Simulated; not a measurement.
# SrGaGeH: band edges against volume, part 2 of 4

Wanted: the band edges of SrGaGeH over a range of volumes. The cell was relaxed beforehand at this level; its volume lies 9.0 % under that of the starting entry.

DFT LDA, scalar-relativistic, plane waves, PAW.

So far, gap on the ground-state mesh (eV): step 2 (tight relaxation) 0.343.

### 4. Band mesh and path, band mesh 12×12×8, V/V0 1.06

A mesh of 12×12×8 points at fixed density shows where the extrema lie and feeds the interpolation.

Contents of input.yaml:

```yaml
crystal:
  lattice:
    - [4.2011682535, 0.0, 0.0]
    - [-2.1005841267, 3.6383184331, 0.0]
    - [0.0, 0.0, 4.9540546323]
  atoms:
    - { symbol: Sr, position: [0.3333333333, 0.6666666667, -0.0015888806] }
    - { symbol: Ga, position: [0.0, 0.0, 0.5560709543] }
    - { symbol: Ge, position: [0.6666666667, 0.3333333333, 0.4362344076] }
    - { symbol: H, position: [0.0, 0.0, 0.9078835187] }
kpoints:
  mp_grid: { grid: [12, 12, 8] }
  band_path:
    path:
      - [[0.0, 0.0, 0.0], [0.5, 0.0, 0.0], [0.33333333, 0.33333333, 0.0], [0.0, 0.0, 0.0], [0.0, 0.0, 0.5], [0.5, 0.0, 0.5], [0.33333333, 0.33333333, 0.5], [0.0, 0.0, 0.5]]
      - [[0.5, 0.0, 0.5], [0.5, 0.0, 0.0]]
      - [[0.33333333, 0.33333333, 0.5], [0.33333333, 0.33333333, 0.0]]
    npoints: 8
hamiltonian:
  xc: lda
scf:
  occupations: { method: gaussian, width: 0.01 }
  n_extra_bands: 10
output:
  eigenvalues: true
  boltztrap: { nscf_kmesh: [12, 12, 8] }
checkpoint:
  read: start.run
  write: ck
  compress: false
  write_wavefunctions: false
  write_every: 100000
```

On the command line:

```sh
> dft run input.yaml --threads 4 --pin off --max-ram 8192MiB --backend cpu --events-out ev --progress --plain --runs-dir out
```

Numbers of over 12 decimals in the logs are rounded to 6 here.

The log of the run:

```text
[...]
Crystal: 4 atoms, lattice volume = 75.724 Å³
Basis set: ecut = 420 eV, 1463 PW (Γ)
Bands: 29, of which v1, the nominal top of the filled ones, is band 19 counted from 1 (18 counted from 0)
Symmetry: 6 space group operations
[...]
k-points: 131 of 1152 (time reversal used)
[...]
Stability of the state it starts from, as read at its close in the unpolarized treatment: not read negative (Ritz values of 1 − χ₀K, real part plus size of imaginary part, from 1.0 to 1.0, by its mixing steps under the symmetry group of the SCF that read it)
[...]
SCF iter   3: F=-11384.858343 eV  HF=-11384.858343 eV  |F-HF|=6.68e-10  |Δ(HF+E_count)|=   1.09e-9  Δρ=1.38e-6  dr2=6.74e-10  ethr=4.46e-12  ⟨swp⟩=1.0  Hψ=8778  notcnv=0
SCF 1 converged in 3 iterations: F = -11384.858343 eV  dr2 = 6.74e-10
[...]
NSCF: frozen V_eff on 75 k-points
[...]
SCF converged after 3 iterations
Free energy (F): -11384.858343 eV
[...]
Internal energy: -11384.858343 eV  (E = F + TS)
E sigma→0 (E₀):  -11384.858343 eV
Fermi energy:    8.803434 eV
[...]
--- Band table (eV; the first three rows and the last of 131) ---
  k-point 0: bands = [... 15 lower, 3.7320, 6.7276, 7.9685, 7.9685, 9.2610, 11.9999, 11.9999, 12.6904, ... 6 higher]
  k-point 1: bands = [... 15 lower, 3.4515, 6.9899, 8.0293, 8.0293, 9.3274, 11.5561, 11.5561, 12.6131, ... 6 higher]
  k-point 2: bands = [... 15 lower, 2.8719, 7.5512, 8.1950, 8.1950, 9.4318, 10.9719, 10.9719, 12.0706, ... 6 higher]
  k-point 130: bands = [... 15 lower, 1.3434, 4.4370, 5.4364, 7.2055, 10.8559, 12.4609, 12.8453, 13.4649, ... 6 higher]
```

Run time: 14 s. Hardware: 4 threads of Arm Neoverse V2, shared host; peak memory 0.59 GiB.

The electronic bands at the labelled points (eV, zero at the Fermi level of the run; v1 is the highest filled band, c1 the lowest empty one):

```csv
point,v3,v2,v1,c1,c2,c3,c4
Γ,-2.08,-0.83,-0.83,0.46,3.20,3.20,3.89
halfway,-2.99,-1.62,-1.41,0.91,2.38,2.77,3.19
M,-3.63,-1.87,-1.06,0.27,1.38,2.55,2.97
halfway,-3.70,-2.90,-1.08,0.72,2.04,2.68,4.07
K,-4.10,-3.19,-1.11,0.57,2.36,3.78,5.15
halfway,-3.01,-2.25,-1.50,1.92,1.96,2.47,3.20
Γ,-2.08,-0.83,-0.83,0.46,3.20,3.20,3.89
halfway,-1.25,-0.61,-0.61,0.63,2.17,2.17,3.27
A,-0.30,-0.30,-0.17,0.17,1.57,1.57,2.63
halfway,-3.77,-1.56,-1.37,1.23,2.67,2.99,4.22
L,-4.57,-2.23,-1.97,1.17,2.90,3.95,4.98
halfway,-4.47,-2.91,-1.77,2.38,2.56,4.10,4.35
H,-4.37,-3.37,-1.60,2.05,3.66,4.04,4.66
halfway,-4.06,-2.20,-1.39,1.91,2.84,3.35,3.57
A,-0.30,-0.30,-0.17,0.17,1.57,1.57,2.63
jump to L,-4.57,-2.23,-1.97,1.17,2.90,3.95,4.98
halfway,-4.08,-2.06,-1.57,0.50,2.21,3.67,3.76
M,-3.63,-1.87,-1.06,0.27,1.38,2.55,2.97
jump to H,-4.37,-3.37,-1.60,2.05,3.66,4.04,4.66
halfway,-3.87,-3.77,-1.39,2.05,3.18,3.20,4.15
K,-4.10,-3.19,-1.11,0.57,2.36,3.78,5.15
```

The path shows a direct gap of 0.35 eV (valence top at A, conduction bottom at A).

### 5. Effective masses, V/V0 1.06

Central differences along 13 directions give the curvature at each extremum. Two step lengths are used, which the caption names.

input.yaml, the sections that differ from step 4:

```yaml
kpoints:
  mp_grid: { grid: [12, 12, 8] }
output:
  eigenvalues: true
  eigenstates:
    kpoints:
      - [0.0, 0.0, -0.5]
      - [0.005349094, -0.002674547, -0.5]
      - [0.0, 0.004632451, -0.5]
      - [0.0, 0.0, -0.493692302]
      - [0.00378238, 0.001384447, -0.5]
      - [0.00378238, -0.005166828, -0.5]
      - [0.00378238, -0.00189119, -0.495539784]
      - [0.00378238, -0.00189119, -0.504460216]
      [... 204 more points cut here ...]
# crystal, hamiltonian, scf, checkpoint: as in step 4
```

The log of the run:

```text
[...]
Crystal: 4 atoms, lattice volume = 75.724 Å³
Basis set: ecut = 420 eV, 1463 PW (Γ)
Bands: 29, of which v1, the nominal top of the filled ones, is band 19 counted from 1 (18 counted from 0)
Symmetry: 6 space group operations
[...]
k-points: 131 of 1152 (time reversal used)
[...]
SCF iter   3: F=-11384.858343 eV  HF=-11384.858343 eV  |F-HF|=6.68e-10  |Δ(HF+E_count)|=   1.09e-9  Δρ=1.38e-6  dr2=6.74e-10  ethr=4.46e-12  ⟨swp⟩=1.0  Hψ=8778  notcnv=0
SCF 1 converged in 3 iterations: F = -11384.858343 eV  dr2 = 6.74e-10
[...]
SCF converged after 3 iterations
Free energy (F): -11384.858343 eV
[...]
Internal energy: -11384.858343 eV  (E = F + TS)
E sigma→0 (E₀):  -11384.858343 eV
Fermi energy:    8.803434 eV
[...]
--- Band table (eV; the first three rows and the last of 131) ---
  k-point 0: bands = [... 15 lower, 3.7320, 6.7276, 7.9685, 7.9685, 9.2610, 11.9999, 11.9999, 12.6904, ... 6 higher]
  k-point 1: bands = [... 15 lower, 3.4515, 6.9899, 8.0293, 8.0293, 9.3274, 11.5561, 11.5561, 12.6131, ... 6 higher]
  k-point 2: bands = [... 15 lower, 2.8719, 7.5512, 8.1950, 8.1950, 9.4318, 10.9719, 10.9719, 12.0706, ... 6 higher]
  k-point 130: bands = [... 15 lower, 1.3434, 4.4370, 5.4364, 7.2055, 10.8559, 12.4609, 12.8453, 13.4649, ... 6 higher]
```

It took 16 s on 4 threads; peak memory 0.59 GiB; 62 s of CPU time.

Numbers from this step:

| Item | Value |
| --- | --- |
| gap | 0.3485 eV |
| least direct gap at the extrema | 0.3485 eV |

Principal masses from central differences at 0.008 and 0.03 1/Å; none where several bands meet, where no mass tensor could be fitted or where the gap at the point is too small for a parabola. Band extrema:

```csv
band,point,k1,k2,k3,valleys in the zone,degeneracy,E - E_VBM (eV),direct gap there (eV),m1 (m_e),m2 (m_e),m3 (m_e),DOS mass of one valley (m_e),conductivity mass (m_e),non-parabolicity (1/eV)
conduction,A,0,0,-0.5,1,1,0.3485,0.3485,0.0239,0.0239,0.108,0.0396,0.0323,2.4
conduction,M,0,-0.5,0,3,1,0.4464,1.334,0.112,0.352,16.2,0.861,0.253,0.63
conduction,Γ,0,0,0,1,1,0.6318,1.292,0.0826,0.0826,1.29,0.207,0.12,0.7
valence,A,0,0,-0.5,1,1,0,0.3485,0.0993,0.296,0.296,0.206,0.178,19
```

Cartesian directions of the cell. Directional masses, by row:

```csv
band,point,branch from the edge,offset from the edge (eV),m along 100 (m_e),m along 010 (m_e),m along 001 (m_e),m along 110 (m_e),m along 101 (m_e),m along 011 (m_e),m along 111 (m_e)
conduction,A,1,0,0.024,0.024,0.11,0.024,0.0391,0.0392,0.0323
conduction,M,1,0,0.112,0.588,0.843,0.188,0.197,11.4,0.329
conduction,Γ,1,0,0.0826,0.0826,1.31,0.0826,0.155,0.155,0.12
valence,A,1,0,0.288,0.288,0.0966,0.288,0.151,0.152,0.18
```

Band alignment, in eV, zero at the valence-band maximum:

```csv
,energy (eV)
conduction A,0.35
conduction M,0.45
conduction Γ,0.63
valence A,0.00
```

At V/V0 = 1.06 the gap is 0.35 eV, from A to A.

### 6. Another volume, V/V0 1.03

The next volume of the series.

The cell differs from the one that the last finished run ended in (c 4.954 → 4.832 Å; other edges change by under 0.2 %).

Contents of input.yaml:

```yaml
crystal:
  lattice:
    - [4.1934105311, 0.0, 0.0]
    - [-2.0967052655, 3.6316000485, 0.0]
    - [0.0, 0.0, 4.8316730424]
  atoms:
    - { symbol: Sr, position: [0.3333333333, 0.6666666667, -0.0039450138] }
    - { symbol: Ga, position: [0.0, 0.0, 0.553486715] }
    - { symbol: Ge, position: [0.6666666667, 0.3333333333, 0.4339873796] }
    - { symbol: H, position: [0.0, 0.0, 0.9150709192] }
kpoints:
  mp_grid: { grid: [12, 12, 8] }
hamiltonian:
  xc: lda
scf:
  occupations: { method: gaussian, width: 0.02 }
output:
  forces: true
  stress: true
  eigenvalues: true
relax:
  adjacent_minimum: "off"
  f_tol: 0.001
  max_steps: 60
  cell: { stress_tol: 0.02, fix: [volume] }
```

The log of the run:

```text
[...]
Crystal: 4 atoms, lattice volume = 73.581 Å³
Basis set: ecut = 420 eV, 1427 PW (Γ)
Bands: 23, of which v1, the nominal top of the filled ones, is band 19 counted from 1 (18 counted from 0)
Symmetry: 6 space group operations
[...]
k-points: 131 of 1152 (time reversal used)
[...]
cell:  # Å, volume = 73.5805 Å³
    - [4.176683, -2.8752356906082425e-11, 0]
    - [-2.088341, 3.617114, -5.382577160708186e-19]
    - [0, -7.161265728290066e-19, 4.870452]
  atoms:
    - { symbol: Sr, position: [0.333333, 0.666667, -0.0026683] }
    - { symbol: Ga, position: [0, 0, 0.554890] }
    - { symbol: Ge, position: [0.666667, 0.333333, 0.435052] }
    - { symbol: H, position: [0, 1.8436002525721653e-19, 0.911327] }
[key lines of the parts left out:]
SCF converged after 7 iterations
Free energy (F): -11384.886679 eV
Fermi energy:    9.186970 eV
P = ⅓ Tr σ = -1.4679 GPa (-14.679 kbar)
```

Wall time 44 s (4 threads); peak memory 0.58 GiB; 2.9 min of CPU time.

Relaxation path:

```csv
step,energy less that of the first step (eV),largest force component (eV/Å),pressure (GPa),volume (Å³)
1,0.0000,0.0627,-1.76,73.58
2,-0.0019,0.0188,-1.47,73.58
3,-0.0018,0.0373,-1.46,73.58
4,-0.0020,0.0203,-1.46,73.58
5,-0.0020,0.0024,-1.47,73.58
6,-0.0020,0.0001,-1.47,73.58
7*,-0.0020,0.0003,-1.47,73.58
```

Relaxation steps marked * repeat the geometry before them on a plane-wave basis chosen anew for their cell, so energy and pressure can jump there. Relaxation step 3 was tried and not accepted.

The run keeps the 6 symmetry operations that it works with, so distortions that break them were not tested.

```csv
"conventional cell, symmetrised",before,after,change
a (Å),4.193,4.177,-0.4 %
b (Å),4.193,4.177,-0.4 %
c (Å),4.832,4.870,+0.8 %
volume (Å³/atom),18.40,18.40,+0.0 %
```

The atoms that moved most (Å, as changes of fractional coordinates times the final cell):

```csv
atom,dx,dy,dz,length
H4,0.000,0.000,-0.018,0.018
Ga2,0.000,0.000,0.007,0.007
Sr1,0.000,0.000,0.006,0.006
Ge3,0.000,0.000,0.005,0.005
```

Final coordinates:

```xyz
4
Lattice="4.1767 0.0000 0.0000 -2.0883 3.6171 0.0000 0.0000 0.0000 4.8705" Properties=species:S:1:pos:R:3 pbc="T T T"
Sr    0.0000    2.4114   -0.0130
Ga    0.0000    0.0000    2.7026
Ge    2.0883    1.2057    2.1189
H     0.0000    0.0000    4.4386
```

The relaxation ends with a largest force component of 3.2e-4 eV/Å.

### 7. Band mesh and path, band mesh 12×12×10, V/V0 1.03

Contents of input.yaml:

```yaml
crystal:
  lattice:
    - [4.1766829758, 0.0, 0.0]
    - [-2.0883414879, 3.6171135606, 0.0]
    - [0.0, 0.0, 4.8704521043]
  atoms:
    - { symbol: Sr, position: [0.3333333333, 0.6666666667, -0.0026683009] }
    - { symbol: Ga, position: [0.0, 0.0, 0.5548899963] }
    - { symbol: Ge, position: [0.6666666667, 0.3333333333, 0.4350517511] }
    - { symbol: H, position: [0.0, 0.0, 0.9113265535] }
kpoints:
  mp_grid: { grid: [12, 12, 8] }
  band_path:
    path:
      - [[0.0, 0.0, 0.0], [0.5, 0.0, 0.0], [0.33333333, 0.33333333, 0.0], [0.0, 0.0, 0.0], [0.0, 0.0, 0.5], [0.5, 0.0, 0.5], [0.33333333, 0.33333333, 0.5], [0.0, 0.0, 0.5]]
      - [[0.5, 0.0, 0.5], [0.5, 0.0, 0.0]]
      - [[0.33333333, 0.33333333, 0.5], [0.33333333, 0.33333333, 0.0]]
    npoints: 8
hamiltonian:
  xc: lda
scf:
  occupations: { method: gaussian, width: 0.01 }
  n_extra_bands: 10
output:
  eigenvalues: true
  boltztrap: { nscf_kmesh: [12, 12, 10] }
checkpoint:
  read: start.run
  write: ck
  compress: false
  write_wavefunctions: false
  write_every: 100000
```

The log of the run:

```text
[...]
Crystal: 4 atoms, lattice volume = 73.581 Å³
Basis set: ecut = 420 eV, 1427 PW (Γ)
Bands: 29, of which v1, the nominal top of the filled ones, is band 19 counted from 1 (18 counted from 0)
Symmetry: 6 space group operations
[...]
k-points: 131 of 1152 (time reversal used)
[...]
--- Band table (eV; the first three rows and the last of 131) ---
  k-point 0: bands = [... 15 lower, 4.0875, 7.0776, 8.2268, 8.2268, 9.6199, 12.3501, 12.3501, 13.1094, ... 6 higher]
  k-point 1: bands = [... 15 lower, 3.7892, 7.3464, 8.2913, 8.2913, 9.6987, 11.8849, 11.8849, 13.0290, ... 6 higher]
  k-point 2: bands = [... 15 lower, 3.1745, 7.9146, 8.4680, 8.4680, 9.8333, 11.2788, 11.2788, 12.4427, ... 6 higher]
  k-point 130: bands = [... 15 lower, 1.6071, 4.6897, 5.7133, 7.5027, 11.2851, 12.8971, 13.2890, 13.8828, ... 6 higher]
[key lines of the parts left out:]
SCF converged after 3 iterations
Free energy (F): -11384.886679 eV
Fermi energy:    9.187387 eV
```

Wall time 15 s (4 threads); peak memory 0.58 GiB.

Electronic bands along the path, in eV, zero at the Fermi level of the run; v1 is the highest filled band, c1 the lowest empty one:

```csv
point,v3,v2,v1,c1,c2,c3,c4
Γ,-2.11,-0.96,-0.96,0.43,3.16,3.16,3.92
halfway,-3.06,-1.68,-1.52,0.86,2.43,2.81,3.18
M,-3.69,-1.98,-1.12,0.20,1.43,2.61,2.95
halfway,-3.81,-2.98,-1.14,0.66,2.02,2.75,4.12
K,-4.26,-3.22,-1.17,0.50,2.39,3.72,5.16
halfway,-3.07,-2.37,-1.56,1.89,1.95,2.42,3.25
Γ,-2.11,-0.96,-0.96,0.43,3.16,3.16,3.92
halfway,-1.27,-0.72,-0.72,0.65,2.09,2.09,3.25
A,-0.38,-0.38,-0.20,0.21,1.47,1.47,2.57
halfway,-3.89,-1.69,-1.45,1.19,2.72,2.96,4.20
L,-4.70,-2.37,-2.06,1.14,2.98,4.09,5.02
halfway,-4.60,-3.03,-1.86,2.36,2.62,4.22,4.41
H,-4.50,-3.47,-1.69,2.10,3.71,4.10,4.70
halfway,-4.19,-2.32,-1.48,1.87,2.89,3.33,3.55
A,-0.38,-0.38,-0.20,0.21,1.47,1.47,2.57
jump to L,-4.70,-2.37,-2.06,1.14,2.98,4.09,5.02
halfway,-4.17,-2.19,-1.64,0.44,2.27,3.69,3.89
M,-3.69,-1.98,-1.12,0.20,1.43,2.61,2.95
jump to H,-4.50,-3.47,-1.69,2.10,3.71,4.10,4.70
halfway,-3.96,-3.90,-1.47,2.07,3.26,3.28,4.13
K,-4.26,-3.22,-1.17,0.50,2.39,3.72,5.16
```

The path shows an indirect gap of 0.39 eV (valence top at A, conduction bottom at M). The least direct gap is 0.41 eV.

### 8. Curvature at the band edges, V/V0 1.03

input.yaml, the sections that differ from step 7:

```yaml
kpoints:
  mp_grid: { grid: [12, 12, 8] }
output:
  eigenvalues: true
  eigenstates:
    kpoints:
      - [0.0, -0.5, 0.0]
      - [0.005317918, -0.502658959, 0.0]
      - [0.0, -0.495394548, 0.0]
      - [0.0, -0.5, 0.006201252]
      - [0.003760336, -0.498623622, 0.0]
      - [0.003760336, -0.505136714, 0.0]
      - [0.003760336, -0.501880168, 0.004384947]
      - [0.003760336, -0.501880168, -0.004384947]
      [... 204 more points cut here ...]
# crystal, hamiltonian, scf, checkpoint: as in step 7
```

The log of the run:

```text
[...]
Crystal: 4 atoms, lattice volume = 73.581 Å³
Basis set: ecut = 420 eV, 1427 PW (Γ)
Bands: 29, of which v1, the nominal top of the filled ones, is band 19 counted from 1 (18 counted from 0)
Symmetry: 6 space group operations
[...]
k-points: 131 of 1152 (time reversal used)
[...]
--- Band table (eV; the first three rows and the last of 131) ---
  k-point 0: bands = [... 15 lower, 4.0875, 7.0776, 8.2268, 8.2268, 9.6199, 12.3501, 12.3501, 13.1094, ... 6 higher]
  k-point 1: bands = [... 15 lower, 3.7892, 7.3464, 8.2913, 8.2913, 9.6987, 11.8849, 11.8849, 13.0290, ... 6 higher]
  k-point 2: bands = [... 15 lower, 3.1745, 7.9146, 8.4680, 8.4680, 9.8333, 11.2788, 11.2788, 12.4427, ... 6 higher]
  k-point 130: bands = [... 15 lower, 1.6071, 4.6897, 5.7133, 7.5027, 11.2851, 12.8971, 13.2890, 13.8828, ... 6 higher]
[key lines of the parts left out:]
SCF converged after 3 iterations
Free energy (F): -11384.886679 eV
Fermi energy:    9.187387 eV
```

It took 14 s on 4 threads; peak memory 0.58 GiB; 57 s of CPU time.

At V/V0 = 1.03 the gap is 0.39 eV, from A to M, against 0.35 eV (A to A) at 1.06.

### 9. Another volume, V/V0 0.97

The next volume of the series.

The cell differs from the one that the last finished run ended in (a 4.177 → 4.110 Å, b 4.177 → 4.110 Å, c 4.870 → 4.736 Å).

Contents of input.yaml:

```yaml
crystal:
  lattice:
    - [4.1103507637, 0.0, 0.0]
    - [-2.0551753818, 3.5596681799, 0.0]
    - [0.0, 0.0, 4.7359710747]
  atoms:
    - { symbol: Sr, position: [0.3333333333, 0.6666666667, -0.0039450138] }
    - { symbol: Ga, position: [0.0, 0.0, 0.553486715] }
    - { symbol: Ge, position: [0.6666666667, 0.3333333333, 0.4339873796] }
    - { symbol: H, position: [0.0, 0.0, 0.9150709192] }
kpoints:
  mp_grid: { grid: [12, 12, 8] }
hamiltonian:
  xc: lda
scf:
  occupations: { method: gaussian, width: 0.02 }
output:
  forces: true
  stress: true
  eigenvalues: true
relax:
  adjacent_minimum: "off"
  f_tol: 0.001
  max_steps: 60
  cell: { stress_tol: 0.02, fix: [volume] }
```

The log of the run:

```text
[...]
Crystal: 4 atoms, lattice volume = 69.294 Å³
Basis set: ecut = 420 eV, 1347 PW (Γ)
Bands: 23, of which v1, the nominal top of the filled ones, is band 19 counted from 1 (18 counted from 0)
Symmetry: 6 space group operations
[...]
k-points: 131 of 1152 (time reversal used)
[...]
cell:  # Å, volume = 69.2943 Å³
    - [4.128137, -2.8992408575751274e-11, -1.3108122461328097e-18]
    - [-2.064069, 3.575072, 6.554061230664062e-19]
    - [-1.5103258186163604e-18, 0, 4.695248]
  atoms:
    - { symbol: Sr, position: [0.333333, 0.666667, -0.00537233] }
    - { symbol: Ga, position: [-1.408672978902644e-19, 0, 0.551835] }
    - { symbol: Ge, position: [0.666667, 0.333333, 0.433013] }
    - { symbol: H, position: [3.4570221745733243e-19, 0, 0.919125] }
[key lines of the parts left out:]
SCF converged after 6 iterations
Free energy (F): -11384.885628 eV
Fermi energy:    9.927850 eV
P = ⅓ Tr σ = 1.7011 GPa (17.011 kbar)
```

It took 35 s on 4 threads; peak memory 0.56 GiB; 2.3 min of CPU time.

Relaxation path:

```csv
step,energy less that of the first step (eV),largest force component (eV/Å),pressure (GPa),volume (Å³)
1,0.0000,0.0708,2.08,69.29
2,-0.0023,0.0284,1.71,69.29
3,-0.0024,0.0205,1.70,69.29
4,-0.0024,0.0155,1.70,69.29
5,-0.0024,0.0043,1.70,69.29
6,-0.0024,0.0009,1.70,69.29
7*,-0.0024,0.0008,1.70,69.29
```

Relaxation steps marked * repeat the geometry before them on a plane-wave basis chosen anew for their cell, so energy and pressure can jump there. Relaxation step 4 was tried and not accepted.

The run keeps the 6 symmetry operations that it works with, so distortions that break them were not tested.

```csv
"conventional cell, symmetrised",before,after,change
a (Å),4.110,4.128,+0.4 %
b (Å),4.110,4.128,+0.4 %
c (Å),4.736,4.695,-0.9 %
volume (Å³/atom),17.32,17.32,+0.0 %
```

The atoms that moved most (Å, as changes of fractional coordinates times the final cell):

```csv
atom,dx,dy,dz,length
H4,0.000,0.000,0.019,0.019
Ga2,0.000,0.000,-0.008,0.008
Sr1,0.000,0.000,-0.007,0.007
```

Final coordinates:

```xyz
4
Lattice="4.1281 0.0000 0.0000 -2.0641 3.5751 0.0000 0.0000 0.0000 4.6952" Properties=species:S:1:pos:R:3 pbc="T T T"
Sr    0.0000    2.3834   -0.0252
Ga    0.0000    0.0000    2.5910
Ge    2.0641    1.1917    2.0331
H     0.0000    0.0000    4.3155
```

The relaxation ends with a largest force component of 7.6e-4 eV/Å.

(Continued in part 3 of 4.)

[Launcher and loader lines and one remark on files are left out of these logs.]

[Logs are printed without paths, hosts, clocks, repeated set-up lines and the standing remarks that a program may print on its own settings, such as how far it seeks lower states.]

[Hosts, paths, dates, database ids (printed as entryN), source tags and the programs' standing remarks are cut or masked in the printed files.]
